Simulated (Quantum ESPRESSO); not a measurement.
Consider SnSb (Stistaite, R-3m).

```
CELL_PARAMETERS angstrom
2.15341 1.24327 3.57375
-2.15341 1.24327 3.57375
0.00000 -2.48655 3.57375
ATOMIC_POSITIONS crystal
Sb 0.50000 0.50000 0.50000
Sn 0.00000 0.00000 0.00000
```

Absorber: atom 2, with 6 Sb at 3.06 Å (octahedral, site symmetry -3m). Method: Quantum ESPRESSO XSpectra, LDA, excited-electron core hole (neutral cell), 8-atom cell with 6.1 Å between holes, 4×4×4 k points, dipole transitions, Lorentzian half width 4.25 eV (not a setting of the program: the run's 0.4 eV curve was folded afterwards with a further Lorentzian).

The database entry behind the starting cell is an old determination (1935), so it need not match the best structure at ambient conditions.

Q: What does the Sn K edge look like?

Main maxima up to 30 eV above the zero (height): 4.7 eV (1.10) and 24.9 eV (1.22). A K edge sees empty p states on the absorber. 

The Sn K spectrum (energy from the energy zero of the input (xe0, at the border of filled and empty states); intensity scaled to a mean of 1 over the first 20 eV; folded afterwards to Lorentzian half width 4.25 eV; the points at xe0, where the cut of filled states can leave a spike, are interpolated; polarised curves are means over the symmetry-equivalent atoms):

| E (eV) | isotropic | ε ⊥ c | ε ∥ c |
| --- | --- | --- | --- |
| -2.0 | 0.50 | 0.50 | 0.51 |
| -1.5 | 0.56 | 0.55 | 0.57 |
| -1.0 | 0.61 | 0.60 | 0.62 |
| -0.5 | 0.67 | 0.66 | 0.68 |
| 0.0 | 0.73 | 0.72 | 0.74 |
| 0.5 | 0.79 | 0.79 | 0.80 |
| 1.0 | 0.85 | 0.85 | 0.87 |
| 1.5 | 0.91 | 0.90 | 0.92 |
| 2.0 | 0.96 | 0.96 | 0.97 |
| 2.5 | 1.01 | 1.00 | 1.02 |
| 3.0 | 1.04 | 1.04 | 1.06 |
| 3.5 | 1.07 | 1.07 | 1.08 |
| 4.0 | 1.09 | 1.09 | 1.10 |
| 4.5 | 1.10 | 1.10 | 1.11 |
| 5.0 | 1.10 | 1.10 | 1.11 |
| 5.5 | 1.09 | 1.09 | 1.10 |
| 6.0 | 1.08 | 1.08 | 1.09 |
| 6.5 | 1.06 | 1.06 | 1.07 |
| 7.0 | 1.05 | 1.04 | 1.05 |
| 7.5 | 1.03 | 1.02 | 1.03 |
| 8.0 | 1.01 | 1.01 | 1.01 |
| 8.5 | 0.99 | 0.99 | 1.00 |
| 9.0 | 0.98 | 0.98 | 0.98 |
| 9.5 | 0.97 | 0.97 | 0.97 |
| 10.0 | 0.97 | 0.97 | 0.97 |
| 10.5 | 0.96 | 0.96 | 0.96 |
| 11.0 | 0.96 | 0.96 | 0.96 |
| 11.5 | 0.96 | 0.96 | 0.96 |
| 12.0 | 0.96 | 0.96 | 0.95 |
| 12.5 | 0.96 | 0.96 | 0.95 |
| 13.0 | 0.96 | 0.96 | 0.95 |
| 13.5 | 0.96 | 0.96 | 0.96 |
| 14.0 | 0.96 | 0.96 | 0.96 |
| 14.5 | 0.97 | 0.97 | 0.97 |
| 15.0 | 0.98 | 0.98 | 0.98 |
| 15.5 | 0.98 | 0.98 | 0.99 |
| 16.0 | 0.99 | 0.99 | 1.00 |
| 16.5 | 1.00 | 1.00 | 1.01 |
| 17.0 | 1.02 | 1.01 | 1.02 |
| 17.5 | 1.03 | 1.03 | 1.03 |
| 18.0 | 1.04 | 1.04 | 1.04 |
| 18.5 | 1.05 | 1.05 | 1.06 |
| 19.0 | 1.07 | 1.07 | 1.07 |
| 19.5 | 1.09 | 1.08 | 1.09 |
| 20.0 | 1.10 | 1.10 | 1.11 |
| 20.5 | 1.12 | 1.12 | 1.13 |
| 21.0 | 1.14 | 1.14 | 1.14 |
| 21.5 | 1.16 | 1.15 | 1.16 |
| 22.0 | 1.17 | 1.17 | 1.18 |
| 22.5 | 1.19 | 1.19 | 1.19 |
| 23.0 | 1.20 | 1.20 | 1.20 |
| 23.5 | 1.21 | 1.21 | 1.21 |
| 24.0 | 1.21 | 1.21 | 1.21 |
| 24.5 | 1.22 | 1.22 | 1.22 |
| 25.0 | 1.22 | 1.22 | 1.22 |
| 25.5 | 1.22 | 1.22 | 1.21 |
| 26.0 | 1.21 | 1.21 | 1.21 |
| 26.5 | 1.21 | 1.21 | 1.20 |
| 27.0 | 1.20 | 1.20 | 1.19 |
| 27.5 | 1.19 | 1.19 | 1.18 |
| 28.0 | 1.18 | 1.18 | 1.17 |
| 28.5 | 1.16 | 1.17 | 1.16 |
| 29.0 | 1.15 | 1.15 | 1.15 |
| 29.5 | 1.14 | 1.14 | 1.14 |
| 30.0 | 1.13 | 1.13 | 1.13 |
| 30.5 | 1.12 | 1.12 | 1.12 |
| 31.0 | 1.12 | 1.12 | 1.11 |
| 31.5 | 1.11 | 1.11 | 1.11 |
| 32.0 | 1.10 | 1.10 | 1.10 |

The holes are only 6.1 Å apart, so the shape is probably not converged with cell size; no larger cell was run here. Lifetime broadening is put in by hand, and intensities beyond about 20 eV depend on it and on the partial waves. The structure is a published determination, not relaxed.

Run times and hardware (LDA, SnSb, cutoff 47 Ry), all on 4 MPI ranks of Intel Xeon Platinum 8488C (Sapphire Rapids), shared host:

| program | run | atoms | k-mesh | core hole | wall time |
| --- | --- | --- | --- | --- | --- |
| Quantum ESPRESSO's pw.x | SCF | 2 | 8×8×8 | – | 7.4 s |
| Quantum ESPRESSO's pw.x | SCF | 8 | 4×4×4 | XCH | 32 s |
| Quantum ESPRESSO's xspectra.x | absorption spectrum | 8 | 4×4×4 | XCH | 3.1 min |

Each time is that of one step. Some steps read the files of earlier runs, which need not all be listed here.

[Banner, clock and machine lines of the logs are left out without a mark of their own.]

[Logs are printed without paths, hosts, clocks, repeated set-up lines and the standing remarks that a program may print on its own settings, such as how far it seeks lower states.]

[Hosts, paths, dates, database ids (printed as entryN), source tags and the programs' standing remarks are cut or masked in the printed files.]

[Lists of maxima count a maximum above −3 eV only where it reaches 4 % of the highest in the window and stands out from its surroundings by 2 % of it (1.5 % where it reaches 55 %); shoulders and weaker maxima are passed over, and of the rest the first, up to two pre-edge ones and the few strongest are named.]

[This study's Quantum ESPRESSO runs used version 7.5.]
